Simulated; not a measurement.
# CeO2: convergence and level of theory in optics, part 2 of 2

Settings are changed, step by step, from a base run on CeO2.

DFT, PBE+U, plane-wave PAW, default files, scalar-relativistic, independent-particle optical response without local fields.

So far, electronic dielectric constant ε∞, mean over x, y and z (by symmetry where fewer were run): step 2 (spectrum) 6.58.

## 6. Line shape, Methfessel-Paxton

Only the lines' width or shape changes, not the transitions.

This step: DFT, PBE+U, plane-wave PAW, default files, scalar-relativistic, independent-particle optical response without local fields.

input.yaml reads:

```yaml
crystal:
  lattice:
    - [0.0, 2.70365, 2.70365]
    - [2.70365, 0.0, 2.70365]
    - [2.70365, 2.70365, 0.0]
  atoms:
    - { symbol: Ce, position: [0.0, 0.0, 0.0] }
    - { symbol: O, position: [0.75, 0.75, 0.75] }
    - { symbol: O, position: [0.25, 0.25, 0.25] }
kpoints:
  mp_grid: { grid: [7, 7, 7] }
scf:
  occupations: { method: gaussian, width: 0.02 }
hamiltonian:
  xc: pbe
  pseudopotentials: { kind: paw }
  hubbard: [{ species: Ce, l: f, u_eff: 5 }]
output:
  optics:
    e_range: [0, 40]
    de: 0.05
    sigma: 0.05
    scheme: methfessel_paxton
    nscf_kmesh: { grid: [10, 10, 10] }
    bands: auto
```

Started as:

```bash
> dft run input.yaml --threads 2 --pin off --max-ram 5120MiB --backend cpu --events-out ev --progress --plain --runs-dir out
```

Numbers of over 12 decimals in the logs are rounded to 6 here.

Output:

```text
[...]
Crystal: 3 atoms, lattice volume = 39.526 Å³
Basis set: ecut = 420 eV, 749 PW (Γ)
Bands: 16, of which v1, the nominal top of the filled ones, is band 12 counted from 1 (11 counted from 0)
[...]
k-points: 20 of 343
[...]
SCF converged after 13 iterations
Free energy (F): -7713.841535 eV
[...]
Fermi energy:    12.778043 eV
[...]
Bands: 22, of which v1, the nominal top of the filled ones, is band 12 counted from 1 (11 counted from 0)
[...]
SCF 2 converged in 4 iterations: F = -7713.841535 eV  dr2 = 4.05e-12
[...]
SCF converged after 17 iterations (13 of them on 16 bands)
Free energy (F): -7713.841535 eV
[...]
Fermi energy:    12.778079 eV
[...]
(head of the table of spectra)
# eps_inf(xx yy zz) = 6.580108 6.580108 6.580108
# eps_inf_bands = all
# eps_inf_summed_bands(xx yy zz) = 6.559661 6.559661 6.559661
# eps_inf_completed(xx yy zz) = 6.580108 6.580108 6.580108
# k_sum = mesh_cells
# eps2_relative_error = 0.0012
# eps_inf_relative_error = 0.0037
# f_sum_n_eff(xx yy zz) = 20.475208 20.475208 20.475208 of n_electrons = 24.000000
# f_sum_n_eff_momentum_only(xx yy zz) = 23.745963 23.745963 23.745963
# n_bands = 60
# n_bands_set_by = photon_energy
# valid_up_to_ev = 47.876696
# evaluated_top_ev = 88.200000
# all_electron_strengths = true
# band_completion = completed
# lanczos_steps = 5
# wanted_up_to_ev = 37.615390
# change_inside_cells = 0.0002 (estimated)
```

It took 35 s on 2 threads of Arm Neoverse V1, shared host; peak memory 0.76 GiB.

Read-outs, printed or worked out from the files:

| Property | Result |
| --- | --- |
| electronic dielectric constant ε∞, mean over x, y and z (by symmetry where fewer were run) | 6.580 |
| absorption onset, first axis (α over 10⁴ cm⁻¹, or the direct gap if that lies higher) | 2.583 eV |
| main peak of Im epsilon, first axis | 9.671 eV |
| centre of weight of the strongest loss peak in the window | 31.90 eV |
| photocurrent from vertical transitions in a film 500 nm thick on a perfect mirror (two passes), AM1.5G, no front reflection, all carriers collected | 5.139 mA/cm² |
| least direct gap on the mesh | 2.576 eV |
| spectra valid up to | 47.88 eV |
| program's estimate of the k-sum error in Im epsilon | 0.12 % |
| electrons in the f-sum | 20.48 |

The Im ε has structure finer than the step of the table below, so its rows give means over 2 eV, whole bins alone (the curve runs from 0 to 40 eV). Peaks (eV: height): base run 3.0: 8.84, 6.1: 4.14, 6.9: 5.05, 9.6: 9.24, 11.4: 6.40, 22.2: 2.79, 24.5: 3.10; line shape, Methfessel-Paxton 3.0: 9.83, 6.1: 4.44, 7.0: 6.18, 8.8: 9.42, 9.7: 10.2, 10.6: 6.28, 11.3: 6.86.

The runs together. Im ε against photon energy; means over each step:

| photon energy (eV) | base run | line shape, Methfessel-Paxton |
| --- | --- | --- |
| 2 | 1.01 | 1.00 |
| 4 | 4.81 | 4.84 |
| 6 | 3.47 | 3.50 |
| 8 | 4.70 | 4.70 |
| 10 | 6.34 | 6.33 |
| 12 | 3.18 | 3.20 |
| 14 | 0.559 | 0.556 |
| 16 | 0.785 | 0.788 |
| 18 | 1.21 | 1.21 |
| 20 | 2.37 | 2.37 |
| 22 | 2.48 | 2.48 |
| 24 | 2.20 | 2.21 |
| 26 | 1.55 | 1.55 |
| 28 | 0.896 | 0.896 |
| 30 | 0.500 | 0.501 |
| 32 | 0.344 | 0.344 |
| 34 | 0.315 | 0.316 |
| 36 | 0.239 | 0.239 |
| 38 | 0.252 | 0.251 |

ε∞ stays at 6.58, the least direct gap stays at 2.58 eV, the onset stays at 2.58 eV and the main peak goes from 9.55 to 9.67 eV, at 1.8 times the base run's time.

## 7. Functional r2SCAN

Against step 2, at the same geometry, the functional and the cutoff change.

One rung up from the GGA: a meta-GGA.

This step: DFT, r2SCAN+U, plane-wave PAW, default files, scalar-relativistic, independent-particle optical response without local fields.

input.yaml: that of step 6 with these lines changed.

```diff
@@ -14,3 +14,3 @@
 hamiltonian:
-  xc: pbe
+  xc: r2scan
   pseudopotentials: { kind: paw }
@@ -21,4 +21,3 @@
     de: 0.05
-    sigma: 0.05
-    scheme: methfessel_paxton
+    sigma: 0.15
     nscf_kmesh: { grid: [10, 10, 10] }
```

Total energies of two functionals don't compare. The cutoff isn't typed and follows the default for these files.

Output:

```text
[...]
Crystal: 3 atoms, lattice volume = 39.526 Å³
Basis set: ecut = 500 eV, 965 PW (Γ), exchange–correlation on 120×120×120 points (64 copies of the dense FFT grid, shifted against one another)
Bands: 16, of which v1, the nominal top of the filled ones, is band 12 counted from 1 (11 counted from 0)
[...]
k-points: 20 of 343
[...]
SCF converged after 11 iterations
Free energy (F): -7730.992252 eV
[...]
Fermi energy:    12.677444 eV
[...]
Bands: 22, of which v1, the nominal top of the filled ones, is band 12 counted from 1 (11 counted from 0)
[...]
SCF 2 converged in 5 iterations: F = -7730.992252 eV  dr2 = 8.94e-12
[...]
SCF converged after 16 iterations (11 of them on 16 bands)
Free energy (F): -7730.992252 eV
[...]
Fermi energy:    12.677459 eV
[...]
(head of the table of spectra)
# eps_inf(xx yy zz) = 5.855910 5.855910 5.855910
# eps_inf_bands = all
# eps_inf_summed_bands(xx yy zz) = 5.836525 5.836525 5.836525
# eps_inf_completed(xx yy zz) = 5.855910 5.855910 5.855910
# k_sum = mesh_cells
# eps2_relative_error = 0.0015
# eps_inf_relative_error = 0.0037
# f_sum_n_eff(xx yy zz) = 21.412696 21.412696 21.412696 of n_electrons = 24.000000
# f_sum_n_eff_momentum_only(xx yy zz) = 22.730606 22.730606 22.730606
# n_bands = 60
# n_bands_set_by = photon_energy
# valid_up_to_ev = 49.465412
# evaluated_top_ev = 92.200000
# all_electron_strengths = true
# band_completion = completed
# lanczos_steps = 5
# wanted_up_to_ev = 37.615390
# change_inside_cells = 0.0001 (estimated)
```

Elapsed: 33 s, on 2 threads; peak memory 0.93 GiB.

Read-outs, printed or worked out from the files:

| Item | Value |
| --- | --- |
| electronic dielectric constant ε∞, mean over x, y and z (by symmetry where fewer were run) | 5.856 |
| absorption onset, first axis (α over 10⁴ cm⁻¹, or the direct gap if that lies higher) | 2.928 eV |
| main peak of Im epsilon, first axis | 10.10 eV |
| centre of weight of the strongest loss peak in the window | 32.99 eV |
| photocurrent from vertical transitions in a film 500 nm thick on a perfect mirror (two passes), AM1.5G, no front reflection, all carriers collected | 2.263 mA/cm² |
| least direct gap on the mesh | 2.928 eV |
| spectra valid up to | 49.47 eV |
| program's estimate of the k-sum error in Im epsilon | 0.15 % |
| electrons in the f-sum | 21.41 |

The Im ε has structure finer than the step of the table below, so its rows give means over 1 eV, whole bins alone (the curve runs from 0 to 40 eV). Peaks (eV: height): base run 3.0: 8.84, 6.1: 4.14, 6.9: 5.05, 9.6: 9.24, 11.4: 6.40, 22.2: 2.79, 24.5: 3.10; functional r2SCAN 3.5: 7.38, 6.5: 3.75, 7.3: 4.81, 10.1: 8.65, 11.2: 4.80, 11.9: 6.22, 23.3: 2.88.

The runs together. Table of Im ε by photon energy; means over each step:

| photon energy (eV) | base run | functional r2SCAN |
| --- | --- | --- |
| 1 | 0 | 0 |
| 2 | 0.0132 | 0 |
| 3 | 5.62 | 2.56 |
| 4 | 4.26 | 4.85 |
| 5 | 3.32 | 3.12 |
| 6 | 3.49 | 3.00 |
| 7 | 3.48 | 3.46 |
| 8 | 3.88 | 3.13 |
| 9 | 8.37 | 5.56 |
| 10 | 6.10 | 7.84 |
| 11 | 5.01 | 4.39 |
| 12 | 2.84 | 4.78 |
| 13 | 1.06 | 1.75 |
| 14 | 0.474 | 0.688 |
| 15 | 0.595 | 0.404 |
| 16 | 0.843 | 0.526 |
| 17 | 0.682 | 0.835 |
| 18 | 1.07 | 0.609 |
| 19 | 2.25 | 0.888 |
| 20 | 2.52 | 2.09 |
| 21 | 2.11 | 2.51 |
| 22 | 2.54 | 2.12 |
| 23 | 2.55 | 2.53 |
| 24 | 2.01 | 2.53 |
| 25 | 2.04 | 1.84 |
| 26 | 1.43 | 2.17 |
| 27 | 1.51 | 1.43 |
| 28 | 0.776 | 1.54 |
| 29 | 0.614 | 0.866 |
| 30 | 0.503 | 0.636 |
| 31 | 0.407 | 0.492 |
| 32 | 0.321 | 0.452 |
| 33 | 0.344 | 0.371 |
| 34 | 0.321 | 0.330 |
| 35 | 0.247 | 0.352 |
| 36 | 0.249 | 0.289 |
| 37 | 0.217 | 0.252 |
| 38 | 0.259 | 0.242 |
| 39 | 0.286 | 0.227 |

ε∞ goes from 6.58 to 5.86, the least direct gap goes from 2.58 to 2.93 eV, the onset goes from 2.58 to 2.93 eV and the main peak goes from 9.55 to 10.1 eV, at 1.7 times the base run's time.

## 8. Cost and result

Missteps, static runs and runs along another axis are left out of this table.

Times are for 2 threads of Arm Neoverse V1, shared host. The series side by side:

| no. | run | main peak of Im epsilon, first axis (eV) | electronic dielectric constant ε∞, mean over x, y and z (by symmetry where fewer were run) | absorption onset, first axis (α over 10⁴ cm⁻¹, or the direct gap if that lies higher) (eV) | time | memory (GiB) |
| --- | --- | --- | --- | --- | --- | --- |
| 1 | spectrum | 9.550 | 6.582 | 2.576 | 20 s | 0.77 |
| 2 | coarser mesh, 7×7×7 | 9.545 | 6.582 | 2.553 | 15 s | 0.61 |
| 3 | functional LDA | 2.995 | 6.726 | 2.533 | 19 s | 0.78 |
| 4 | line shape, Methfessel-Paxton | 9.671 | 6.580 | 2.583 | 35 s | 0.76 |
| 5 | functional r2SCAN | 10.10 | 5.856 | 2.928 | 33 s | 0.93 |

## 9. Results

```json
{
  "electronic dielectric constant ε∞, mean over x, y and z (by symmetry where fewer were run) (independent particles)": "6.58",
  "absorption onset, first axis (α over 10⁴ cm⁻¹, or the direct gap if that lies higher)": "2.58 eV",
  "main peak of Im epsilon, first axis": "9.55 eV",
  "centre of weight of the strongest loss peak in the window, first axis": "31.9 eV",
  "photocurrent from vertical transitions in a film 500 nm thick on a perfect mirror (two passes), AM1.5G, no front reflection, all carriers collected": "5.29 mA/cm²"
}
```

**Reading.** ε∞, missteps apart, moves most in “functional r2SCAN” (-11 %) and “functional LDA” (+2 %). It changes by under 1 % in “line shape, Methfessel-Paxton” and “coarser mesh, 7×7×7”. Lines 0.15 eV wide carry a tail of absorption under the direct gap, past the threshold already at 2.51 eV. Excitons and phonon-assisted transitions are missing, and so are local fields. In the base run ε includes the program's bounded estimate of what the bands above those summed add. Spin-orbit coupling is left out although heavy atoms are present. Besides steps told in other documents, this task had 1 step that the program refused or didn't finish; those not told in a step above aren't shown.

[Logs are printed without paths, hosts, clocks, repeated set-up lines and the standing remarks that a program may print on its own settings, such as how far it seeks lower states.]

[Hosts, paths, dates, database ids (printed as entryN), source tags and the programs' standing remarks are cut or masked in the printed files.]
